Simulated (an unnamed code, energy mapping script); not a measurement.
# CrPdO2: energy mapping under PBEsol+U (3.85 eV)

Aim: the exchange couplings of CrPdO2 from the energies of a few collinear orders, and the ordering temperature that they give.

Program: the unnamed code. Level of theory: PBEsol with U = 3.85 eV on Cr d, ortho-atomic projectors; plane waves, U on orthogonalised atomic orbitals unless named otherwise, collinear spin, no spin–orbit coupling. Results are calculated unless marked as measured.

## 1. The starting structure

It takes space group R-3m (No. 166, trigonal). Conventional cell: a = 2.944 Å, b = 2.944 Å, c = 18.058 Å, α = 90.00°, β = 90.00°, γ = 120.00°. Nearest to Cr lie 6 O at 1.97 Å. Nearest to Pd lie 2 O at 2.01 Å. Nearest to O lie 3 Cr at 1.97 Å and 1 Pd at 2.01 Å. Farther neighbours and most contacts between anions are not listed.

Structure file:

```cif
data_structure
_symmetry_space_group_name_H-M 'P 1'
_symmetry_Int_Tables_number 1
_cell_length_a 6.2548
_cell_length_b 6.2548
_cell_length_c 6.2548
_cell_angle_alpha 27.224
_cell_angle_beta 27.224
_cell_angle_gamma 27.224
_cell_volume 45.18
loop_
_atom_site_label
_atom_site_type_symbol
_atom_site_fract_x
_atom_site_fract_y
_atom_site_fract_z
_atom_site_occupancy
Cr1 Cr 0.50000 0.50000 0.50000 1
Pd2 Pd 0.00000 0.00000 0.00000 1
O3 O 0.88867 0.88867 0.88867 1
O4 O 0.11133 0.11133 0.11133 1
```

The cell comes from a database of computed structures, and need not be the one that the compound takes in experiment.

A Hubbard U penalises fractional filling of the shell. It raises the cost of virtual hops to the neighbours, so couplings that rest on such hops usually weaken.

## 2. One set of occupation matrices for all orders

A corrected shell can settle in several orbital fillings. One parallel run, with an occupation width a fifth wider than the orders use, therefore is to supply the occupation matrices. All orders start from them.

input.yaml

```yaml
crystal:
  lattice:
    - [1.47205629, 0.849892095, 6.01939764]
    - [-1.47205629, 0.849892095, 6.01939764]
    - [0.0, -1.699784191, 6.01939764]
  atoms:
    - { symbol: Cr, position: [0.5, 0.5, 0.5], spin: 3.0 }
    - { symbol: Pd, position: [0.0, 0.0, 0.0] }
    - { symbol: O, position: [0.88867409, 0.88867409, 0.88867409] }
    - { symbol: O, position: [0.11132591, 0.11132591, 0.11132591] }
magnetization:
  spin_polarized: true
kpoints:
  mp_grid: { grid: [15, 15, 15] }
hamiltonian:
  xc: pbesol
  hubbard:
    sites: [{ species: Cr, l: d, u_eff: 3.85 }]
    projectors: ortho-atomic
scf:
  occupations: { method: fermi_dirac, width: 0.06 }
output:
  eigenvalues: true
```

Run with:

```bash
dft run input.yaml --threads 4 --pin off --max-ram 8192MiB --backend cpu --events-out ev --progress --plain --runs-dir out
```

Numbers of over 12 decimals in the logs are rounded to 6 here.

Log:

```text
basis.fft_grid_basis auto: the FFT boxes are laid along the combinations [[1, 0, -1], [0, 1, -1], [0, 0, 1]] of the cell's own vectors, 2.944, 2.944 and 6.255 Å long. The dense box has 20×20×45 points. Along the cell's own vectors, as sized, it would have 45×45×45, 5.06 times as many. Of the 12 symmetry operations that the crystal satisfies within crystal.symmetry.tolerance (time reversal apart; of a slab, those that [...]
Engine: dft, aarch64-unknown-linux-gnu
Pseudopotentials: kind: paw
Pseudopotential: Cr, paw, valence charge 14, recommended cutoff 420 eV (normal), Cr.paw
Pseudopotential: Pd, paw, valence charge 18, recommended cutoff 420 eV (normal), Pd.paw
Pseudopotential: O, paw, valence charge 6, recommended cutoff 420 eV (normal), O.paw
Functional definition: PBEsol
  exchange = pbesol_x
  correlation = pbesol_c
Crystal: 4 atoms, lattice volume = 45.185 Å³
Basis set: ecut = 420 eV, 885 PW (Γ), FFT grids on a1−a3, a2−a3, a3
Bands: 29, of which v1, the nominal top of the filled ones, is band 22 counted from 1 (21 counted from 0)
Symmetry: 12 space group operations
Space group: R-3m (ITA 166), of the structure as read, at distance tolerance 3.6e-5 Å
Magnetic group: BNS 166.97 (UNI 1327), of the structure as read, at distance tolerance 3.6e-5 Å
k-points: 344 of 3375
Non-local potential: Cr, projectors of the file, l = 0: 3, l = 1: 2, l = 2: 3, l = 3: 1
Non-local potential: Pd, projectors of the file, l = 0: 2, l = 1: 2, l = 2: 2, l = 3: 1
Non-local potential: O, projectors of the file, l = 0: 2, l = 1: 2, l = 2: 1
PAW form: soft (Blöchl's): semilocal exchange-correlation on the pseudo side does not see the compensation charge
PAW frozen core: Cr, regenerated for the run's functional, and the local potential with it (the file was generated under x = pbe(κ = 0.804, μ = 0.219515), c = pbe(β = 0.066725))
PAW frozen core: Pd, regenerated for the run's functional, and the local potential with it (the file was generated under x = pbe(κ = 0.804, μ = 0.219515), c = pbe(β = 0.066725))
PAW frozen core: O, regenerated for the run's functional, and the local potential with it (the file was generated under x = pbe(κ = 0.804, μ = 0.219515), c = pbe(β = 0.066725))
PAW one-centre angular grid: Cr, 590 points (default); XC on 64 Gauss nodes
PAW one-centre angular grid: Pd, 590 points (default); XC on 64 Gauss nodes
PAW one-centre angular grid: O, 110 points (default); XC on 64 Gauss nodes
Initial density: superposition of atomic densities (chi_scale 0.1, normalization cell, long waves kept (reshape's long-wave potential 0.23 eV rms))
Starting moments: Σ|m| = 3 μB on 1 of 4 sites
Initial wavefunctions: pseudopotential atomic-orbital guess
[...]
SCF iter  13: F=—  HF=-11375.596203 eV  |F-HF|=—  |Δ(HF+E_count)|=   2.26e-7  Δρ=1.61e-5 (↑1.61e-5 ↓1.15e-5)  dr2=1.06e-6  dr2_m=5.80e-9  M=2.935 μB ∫|m|=3.203 μB  β_m=0.91  ethr=3.97e-9  ⟨swp⟩=2.2  Hψ=26659  notcnv=0  defer=829
iter 14 met the thresholds in force, and the SCF goes on: an eigenvalue changes by 1.14 meV, over its tolerance of 0.50 meV (output.eigenvalues, Limitations)
SCF iter  14: F=-11375.596202 eV  HF=-11375.596202 eV  |F-HF|=7.83e-8  |Δ(HF+E_count)|=   1.99e-7  Δρ=7.52e-6 (↑7.52e-6 ↓5.72e-6)  dr2=1.00e-7  dr2_m=4.35e-9  M=2.935 μB ∫|m|=3.203 μB  β_m=0.96  ethr=2.27e-10  ⟨swp⟩=6.0  Hψ=56578  notcnv=0
SCF iter  15: F=-11375.596202 eV  HF=-11375.596202 eV  |F-HF|=1.63e-8  |Δ(HF+E_count)|=   2.33e-8  Δρ=3.60e-6 (↑3.60e-6 ↓3.10e-6)  dr2=2.00e-8  dr2_m=1.83e-10  M=2.935 μB ∫|m|=3.203 μB  ethr=2.27e-10  ⟨swp⟩=1.0  Hψ=52617  notcnv=0
SCF 1 converged in 15 iterations: F = -11375.596202 eV  dr2 = 2.00e-8
[...]
SCF converged after 15 iterations
an eigenvalue changed by more than its tolerance at an iteration that met the thresholds in force, so the SCF went on 1 time: the last check found none over its tolerance
Magnetization: 2.9354 μB (23.4677 up, 20.5323 down)
Absolute magnetization: 3.2049 μB (∫|ρ↑−ρ↓|, with the PAW one-centre terms)
Spin contamination: 0.1050 ħ² per cell (⟨S²⟩ above its minimum at these occupations)
Per-site moments (μB) at R_I (Å): [(2.456653, 0.813365), (-0.021235, 0.829267), (-0.041710, 0.813365), (-0.041710, 0.813365)]
Free energy (F): -11375.596202 eV
Harris-Foulkes:  -11375.596202 eV  (|F-HF|=1.63e-8)
Internal energy: -11375.586727 eV  (E = F + TS)
E sigma→0 (E₀):  -11375.591464 eV
Entropy (-TS):   -0.009476 eV (-2.369 meV/atom)
Fermi energy:    13.446122 eV
--- Per-component energies (eV) ---
  E_band       = -438.971921
  E_kinetic    = 1201.598306
  E_local      = -4196.767226  (includes V_loc(G=0)·N_el)
  E_nonlocal   = 399.283494
  E_hartree    = 1686.120558
  E_xc         = -449.139821
  E_vxc        = -571.984050  (∫ρ·V_xc dr)
  E_hubbard    = 2.116973  (on-site DFT+U / exact-exchange correction)
  E_vhub       = -4.181169  (the Hubbard potential's part of the band-sum identity)
  E_paw        = -5157.508968  (= ΣΔE_a)
  E_vpaw       = -639.169039  (= ΣTr[D̂ρ^β])
  E_aug_tail   = 0.005631  (compensation charges beyond the density's cutoff)
  E_ewald      = -4861.828773
  E_core_change = 0.533099  (= ΣΔE_core)
  E_smearing   = -0.009476  (= −TS)
  E_closure    = -0.000000  (closes the sum)
  Σ components = -11375.596202   (vs F -11375.596202, Δ=0.00e0)
--- Band table (eV; the first three rows and the last of 688) ---
  k-point 0 ↑: bands = [... 18 lower, 10.9607, 11.2397, 11.2397, 11.6955, 12.1803, 12.1803, 16.2814, 16.7846, ... 3 higher]
  k-point 1 ↑: bands = [... 18 lower, 11.0967, 11.1957, 11.3055, 11.7121, 12.1346, 12.2293, 16.3573, 16.6605, ... 3 higher]
  k-point 2 ↑: bands = [... 18 lower, 11.1686, 11.2225, 11.4989, 11.7535, 12.0521, 12.3589, 16.2965, 16.6416, ... 3 higher]
  k-point 343 ↓: bands = [... 18 lower, 11.2693, 12.7837, 12.8337, 16.6461, 16.7753, 17.3960, 17.5163, 18.3743, ... 3 higher]
Occupation matrices written to <dir>
```

Wall time 22 s (4 threads of Arm Neoverse V2, shared host); peak memory 0.96 GiB; 83 s of CPU time.

The column dr2 measures how far the density is from self-consistency, as an energy; F and HF (Harris–Foulkes) agree once it is small.

This step gave:

| Property | Result |
| --- | --- |
| final state | ferromagnetic |
| electrons in the corrected shells | 4.372 e |
| largest moment | 2.457 μB |

## 3. Order 1: parallel, cell A of 8 atoms

The parallel order is the zero of energy for this cell and mesh.

input.yaml

```yaml
crystal:
  lattice:
    - [-1.47205629, 2.549676286, 0.0]
    - [-4.41616887, -2.549676286, 0.0]
    - [1.47205629, 0.849892095, 6.01939764]
  atoms:
    - { symbol: Cr, position: [0.5, 0.0, 0.5], spin: 3.0 }
    - { symbol: Cr, position: [0.0, 0.5, 0.5], spin: 3.0 }
    - { symbol: Pd, position: [0.5, 0.5, 0.0] }
    - { symbol: Pd, position: [0.0, 0.0, 0.0] }
    - { symbol: O, position: [0.5, 0.38867409, 0.66602227] }
    - { symbol: O, position: [0.0, 0.88867409, 0.66602227] }
    - { symbol: O, position: [0.5, 0.61132591, 0.33397773] }
    - { symbol: O, position: [0.0, 0.11132591, 0.33397773] }
magnetization:
  spin_polarized: true
kpoints:
  mp_grid: { grid: [13, 8, 7] }
hamiltonian:
  xc: pbesol
  hubbard:
    sites:
      - { species: Cr, l: d, u_eff: 3.85 }
      - { site: 0, l: d, u_eff: 3.85, starting_ns: [{ spin: up, occupation_matrix: cr1_major }, { spin: down, occupation_matrix: cr1_minor }] }
      - { site: 1, l: d, u_eff: 3.85, starting_ns: [{ spin: up, occupation_matrix: cr1_major }, { spin: down, occupation_matrix: cr1_minor }] }
    projectors: ortho-atomic
    occupation_matrices:
      cr1_major:
        matrix:
          - [0.982, 0.0, 0.0, 0.0, 0.0]
          - [0.0, 0.576, 0.0, 0.0, -0.3]
          - [0.0, 0.0, 0.576, -0.3, 0.0]
          - [0.0, 0.0, -0.3, 0.759, 0.0]
          - [0.0, -0.3, 0.0, 0.0, 0.759]
      cr1_minor:
        matrix:
          - [0.075, 0.0, 0.0, 0.0, 0.0]
          - [0.0, 0.178, 0.0, 0.0, 0.073]
          - [0.0, 0.0, 0.178, 0.073, 0.0]
          - [0.0, 0.0, 0.073, 0.144, 0.0]
          - [0.0, 0.073, 0.0, 0.0, 0.144]
scf:
  occupations: { method: fermi_dirac, width: 0.05 }
output:
  eigenvalues: true
```

Log:

```text
[...]
Crystal: 8 atoms, lattice volume = 90.370 Å³
Basis set: ecut = 420 eV, 1759 PW (Γ)
Bands: 57, of which v1, the nominal top of the filled ones, is band 44 counted from 1 (43 counted from 0)
Symmetry: 8 space group operations
[...]
k-points: 203 of 728
[...]
Starting moments: Σ|m| = 6 μB on 2 of 8 sites
[...]
SCF iter   1: F=—  HF=-22752.075659 eV  |F-HF|=—  |Δ(HF+E_count)|=         —  Δρ=6.68e-2 (↑6.68e-2 ↓5.94e-2)  dr2=1.14e1  dr2_m=5.21e-1  M=5.962 μB ∫|m|=6.477 μB  β_m=1.00  ethr=3.10e-3  ⟨swp⟩=5.9  Hψ=76883  notcnv=0  defer=17
[...]
SCF iter  15: F=—  HF=-22751.194989 eV  |F-HF|=—  |Δ(HF+E_count)|=   5.54e-5  Δρ=1.42e-4 (↑1.34e-4 ↓1.42e-4)  dr2=9.72e-8  dr2_m=1.57e-5  M=5.929 μB ∫|m|=6.396 μB  β_m=0.30  ethr=1.14e-10  ⟨swp⟩=7.6  Hψ=84929  notcnv=0
[...]
spin-set hold released at iteration 15 (settled: charge residual and site-moment steps within their bounds): the magnetisation degrees of freedom join the quasi-Newton model from the next iteration; the mixer history was flushed
SCF iter  16: F=—  HF=-22751.195021 eV  |F-HF|=—  |Δ(HF+E_count)|=   3.19e-5  Δρ=1.28e-4 (↑1.28e-4 ↓1.15e-4)  dr2=1.80e-7  dr2_m=1.22e-5  M=5.929 μB ∫|m|=6.395 μB  β_m=0.65  ethr=1.10e-10  ⟨swp⟩=4.0  Hψ=59611  notcnv=0
[...]
SCF iter  19: F=-22751.195066 eV  HF=-22751.195066 eV  |F-HF|=5.05e-9  |Δ(HF+E_count)|=   1.14e-7  Δρ=5.95e-6 (↑5.95e-6 ↓5.12e-6)  dr2=2.06e-8  dr2_m=2.34e-8  M=5.930 μB ∫|m|=6.389 μB  ethr=1.10e-10  ⟨swp⟩=2.5  Hψ=73292  notcnv=0
SCF 1 converged in 19 iterations: F = -22751.195066 eV  dr2 = 2.06e-8
[...]
SCF converged after 19 iterations
Magnetization: 5.9298 μB (46.9649 up, 41.0351 down)
Absolute magnetization: 6.3958 μB (∫|ρ↑−ρ↓|, with the PAW one-centre terms)
[...]
Per-site moments (μB) at R_I (Å): [(2.457071, 0.813365), (2.457071, 0.813365), (-0.00170377, 0.829267), (-0.00170377, 0.829267), (-0.040583, 0.813365), (-0.040583, 0.813365), (-0.040583, 0.813365), (-0.040583, 0.813365)]
Free energy (F): -22751.195066 eV
[...]
Internal energy: -22751.185274 eV  (E = F + TS)
E sigma→0 (E₀):  -22751.190170 eV
Entropy (-TS):   -0.009793 eV (-1.224 meV/atom)
Fermi energy:    13.414846 eV
[...]
--- Specified on-site occupations, and those of the state reported ---
  electrons in the specified blocks: 8.7420 specified, 8.7418 found
  site 1 (l=d) ↓: largest change of an orbital's occupation 0.0006; electrons 0.7190 specified, 0.7190 found; spectral distance 0.0011
[...]
site 0 (l=d) ↑: largest change of an orbital's occupation 0.0003; electrons 3.6520 specified, 3.6520 found; spectral distance 0.0003
[...]
--- Band table (eV; the first three rows and the last of 406) ---
  k-point 0 ↑: bands = [... 40 lower, 11.2308, 11.6927, 11.9863, 12.0846, 12.1703, 12.1769, 13.0618, 14.1431, ... 9 higher]
  k-point 1 ↑: bands = [... 40 lower, 11.2295, 11.8627, 12.0558, 12.0646, 12.3358, 12.3420, 13.0618, 14.1614, ... 9 higher]
  k-point 2 ↑: bands = [... 40 lower, 11.3521, 11.9721, 12.0773, 12.2351, 12.6402, 12.6459, 13.0618, 14.2085, ... 9 higher]
  k-point 202 ↓: bands = [... 40 lower, 13.8842, 13.9476, 16.3381, 16.5413, 16.8337, 16.9847, 17.6743, 17.6793, ... 9 higher]
Occupation matrices written to <dir>
```

Wall time 64 s (4 threads); peak memory 1.7 GiB; 4.1 min of CPU time.

Spin moment in the sphere by atom:

| atom | spin moment in the sphere (μB) |
| --- | --- |
| Cr1 | 2.46 |
| Cr2 | 2.46 |
| Pd3 | 0.00 |
| Pd4 | 0.00 |
| O5 | -0.04 |
| O6 | -0.04 |
| O7 | -0.04 |
| O8 | -0.04 |

The run ends ferromagnetic.

## 4. Compensated +− start in cell A (8 atoms)

This order reverses 4 of the 6 neighbours at 2.94 Å, 4 of the 6 neighbours at 5.10 Å and 4 of the 6 neighbours at 6.25 Å, counted for an average magnetic atom.

Changes to input.yaml since step 3:

```diff
@@ -7,3 +7,3 @@
     - { symbol: Cr, position: [0.5, 0.0, 0.5], spin: 3.0 }
-    - { symbol: Cr, position: [0.0, 0.5, 0.5], spin: 3.0 }
+    - { symbol: Cr, position: [0.0, 0.5, 0.5], spin: -3.0 }
     - { symbol: Pd, position: [0.5, 0.5, 0.0] }
@@ -24,3 +24,3 @@
       - { site: 0, l: d, u_eff: 3.85, starting_ns: [{ spin: up, occupation_matrix: cr1_major }, { spin: down, occupation_matrix: cr1_minor }] }
-      - { site: 1, l: d, u_eff: 3.85, starting_ns: [{ spin: up, occupation_matrix: cr1_major }, { spin: down, occupation_matrix: cr1_minor }] }
+      - { site: 1, l: d, u_eff: 3.85, starting_ns: [{ spin: up, occupation_matrix: cr1_minor }, { spin: down, occupation_matrix: cr1_major }] }
     projectors: ortho-atomic
```

Log:

```text
[...]
Crystal: 8 atoms, lattice volume = 90.370 Å³
Basis set: ecut = 420 eV, 1759 PW (Γ)
Bands: 57, of which v1, the nominal top of the filled ones, is band 44 counted from 1 (43 counted from 0)
Symmetry: 4 space group operations
[...]
k-points: 203 of 728
[...]
Starting moments: Σ|m| = 6 μB on 2 of 8 sites
Starting magnetic order: antiferromagnet; a translation exchanges its spin sublattices: spin-degenerate at every k-point
[...]
SCF iter   1: F=—  HF=-22752.032593 eV  |F-HF|=—  |Δ(HF+E_count)|=         —  Δρ=6.36e-2 (↑6.36e-2 ↓6.36e-2)  dr2=1.13e1  dr2_m=5.55e-1  M=0.000 μB ∫|m|=6.424 μB  β_m=1.00  ethr=3.10e-3  ⟨swp⟩=5.5  Hψ=37229  notcnv=0  defer=125
[...]
SCF iter  14: F=-22751.192139 eV  HF=-22751.192139 eV  |F-HF|=1.94e-8  |Δ(HF+E_count)|=   6.77e-8  Δρ=3.97e-6 (↑3.97e-6 ↓3.97e-6)  dr2=3.29e-8  dr2_m=3.99e-9  M=0.000 μB ∫|m|=6.299 μB  ethr=1.14e-10  ⟨swp⟩=9.3  Hψ=31879  notcnv=0
SCF 1 converged in 14 iterations: F = -22751.192139 eV  dr2 = 3.29e-8
[...]
SCF converged after 14 iterations
Magnetization: 0.0000 μB (44.0000 up, 44.0000 down)
Absolute magnetization: 6.3160 μB (∫|ρ↑−ρ↓|, with the PAW one-centre terms)
[...]
Per-site moments (μB) at R_I (Å): [(2.424770, 0.813365), (-2.424770, 0.813365), (-0.0022301, 0.829267), (0.0022301, 0.829267), (0.011438, 0.813365), (-0.011438, 0.813365), (0.011438, 0.813365), (-0.011438, 0.813365)]
Free energy (F): -22751.192139 eV
[...]
Internal energy: -22751.182930 eV  (E = F + TS)
E sigma→0 (E₀):  -22751.187535 eV
Entropy (-TS):   -0.009209 eV (-1.151 meV/atom)
Fermi energy:    13.433695 eV
[...]
--- Specified on-site occupations, and those of the state reported ---
  electrons in the specified blocks: 8.7420 specified, 8.7386 found
[...]
--- Band table (eV; the first three rows and the last of 406) ---
  k-point 0 ↑: bands = [... 40 lower, 12.0475, 12.2672, 12.3204, 13.0819, 14.0421, 15.8637, 16.3337, 16.4890, ... 9 higher]
  k-point 1 ↑: bands = [... 40 lower, 12.1392, 12.3965, 12.4323, 13.0819, 14.0795, 16.0315, 16.3075, 16.4524, ... 9 higher]
  k-point 2 ↑: bands = [... 40 lower, 12.2895, 12.6616, 12.6789, 13.0819, 14.1753, 16.2157, 16.2433, 16.3906, ... 9 higher]
  k-point 202 ↓: bands = [... 40 lower, 12.1326, 13.0513, 13.0536, 14.1180, 14.1712, 16.0270, 16.3785, 16.7156, ... 9 higher]
Occupation matrices written to <dir>
```

The job ended after 23 s (4 threads; peak memory 1.6 GiB; 91 s of CPU time).

Spin moment in the sphere by atom:

| atom | spin moment in the sphere (μB) |
| --- | --- |
| Cr1 | 2.42 |
| Cr2 | -2.42 |
| Pd3 | 0.00 |
| Pd4 | 0.00 |
| O5 | 0.01 |
| O6 | -0.01 |
| O7 | 0.01 |
| O8 | -0.01 |

The run ends antiferromagnetic, 1.32 meV a magnetic atom above the parallel order of its cell (energies taken at zero occupation width, not the printed F).

## 5. Run 3 (parallel; cell B, 12 atoms)

The parallel order again, as the reference for this cell.

input.yaml

```yaml
crystal:
  lattice:
    - [1.47205629, -2.549676286, 0.0]
    - [-1.47205629, -0.849892095, -6.01939764]
    - [5.88822516, 5.099352572, 0.0]
  atoms:
    - { symbol: Cr, position: [0.833333333, 0.5, 0.666666667], spin: 3.0 }
    - { symbol: Cr, position: [0.5, 0.5, 0.0], spin: 3.0 }
    - { symbol: Cr, position: [0.166666667, 0.5, 0.333333333], spin: 3.0 }
    - { symbol: Pd, position: [0.0, 0.0, 0.0] }
    - { symbol: Pd, position: [0.666666667, 0.0, 0.333333333] }
    - { symbol: Pd, position: [0.333333333, 0.0, 0.666666667] }
    - { symbol: O, position: [0.703775303, 0.33397773, 0.407550607] }
    - { symbol: O, position: [0.37044197, 0.33397773, 0.74088394] }
    - { symbol: O, position: [0.037108637, 0.33397773, 0.074217273] }
    - { symbol: O, position: [0.962891363, 0.66602227, 0.925782727] }
    - { symbol: O, position: [0.62955803, 0.66602227, 0.25911606] }
    - { symbol: O, position: [0.296224697, 0.66602227, 0.592449393] }
magnetization:
  spin_polarized: true
kpoints:
  mp_grid: { grid: [13, 7, 13] }
hamiltonian:
  xc: pbesol
  hubbard:
    sites:
      - { species: Cr, l: d, u_eff: 3.85 }
      - { site: 0, l: d, u_eff: 3.85, starting_ns: [{ spin: up, occupation_matrix: cr1_major }, { spin: down, occupation_matrix: cr1_minor }] }
      - { site: 1, l: d, u_eff: 3.85, starting_ns: [{ spin: up, occupation_matrix: cr1_major }, { spin: down, occupation_matrix: cr1_minor }] }
      - { site: 2, l: d, u_eff: 3.85, starting_ns: [{ spin: up, occupation_matrix: cr1_major }, { spin: down, occupation_matrix: cr1_minor }] }
    projectors: ortho-atomic
    occupation_matrices:
      cr1_major:
        matrix:
          - [0.982, 0.0, 0.0, 0.0, 0.0]
          - [0.0, 0.576, 0.0, 0.0, -0.3]
          - [0.0, 0.0, 0.576, -0.3, 0.0]
          - [0.0, 0.0, -0.3, 0.759, 0.0]
          - [0.0, -0.3, 0.0, 0.0, 0.759]
      cr1_minor:
        matrix:
          - [0.075, 0.0, 0.0, 0.0, 0.0]
          - [0.0, 0.178, 0.0, 0.0, 0.073]
          - [0.0, 0.0, 0.178, 0.073, 0.0]
          - [0.0, 0.0, 0.073, 0.144, 0.0]
          - [0.0, 0.073, 0.0, 0.0, 0.144]
scf:
  occupations: { method: fermi_dirac, width: 0.05 }
output:
  eigenvalues: true
```

Log:

```text
[...]
Crystal: 12 atoms, lattice volume = 135.554 Å³
Basis set: ecut = 420 eV, 2647 PW (Γ)
Bands: 85, of which v1, the nominal top of the filled ones, is band 66 counted from 1 (65 counted from 0)
Symmetry: 12 space group operations
[...]
k-points: 322 of 1183
[...]
Starting moments: Σ|m| = 9 μB on 3 of 12 sites
[...]
k-point 1 ↑: bands = [... 62 lower, 12.0013, 12.0197, 12.1755, 12.1758, 12.3967, 12.4141, 12.4448, 12.5207, ... 15 higher]
  k-point 2 ↑: bands = [... 62 lower, 11.9958, 12.0342, 12.1650, 12.1719, 12.1922, 12.2510, 12.3360, 12.5339, ... 15 higher]
  k-point 321 ↓: bands = [... 62 lower, 13.9363, 16.3342, 16.5478, 16.8011, 17.0285, 17.1094, 17.4264, 17.5679, ... 15 higher]
Occupation matrices written to <dir>
[key lines of the parts left out:]
SCF converged after 19 iterations
Magnetization: 8.9029 μB (70.4514 up, 61.5486 down)
Free energy (F): -34126.794666 eV
Fermi energy:    13.418173 eV
```

The job ended after 4.3 min (4 threads; peak memory 5.1 GiB; 17 min of CPU time).

The run ends ferromagnetic. For each magnetic atom its energy differs from the parallel run of the first cell by -1.03 meV, an error that one common reference would have brought in.

[end of part 1 of 2]

[Logs and program files are shortened in this print: banners, set-up blocks, solver, clock and traceback lines can be left out without a mark of their own.]

[Logs are printed without paths, hosts, clocks, repeated set-up lines and the standing remarks that a program may print on its own settings, such as how far it seeks lower states.]

[Hosts, paths, dates, database ids (printed as entryN), source tags and the programs' standing remarks are cut or masked in the printed files.]

[Where a cell is said to come from a database of computed structures, the database is the Materials Project.]
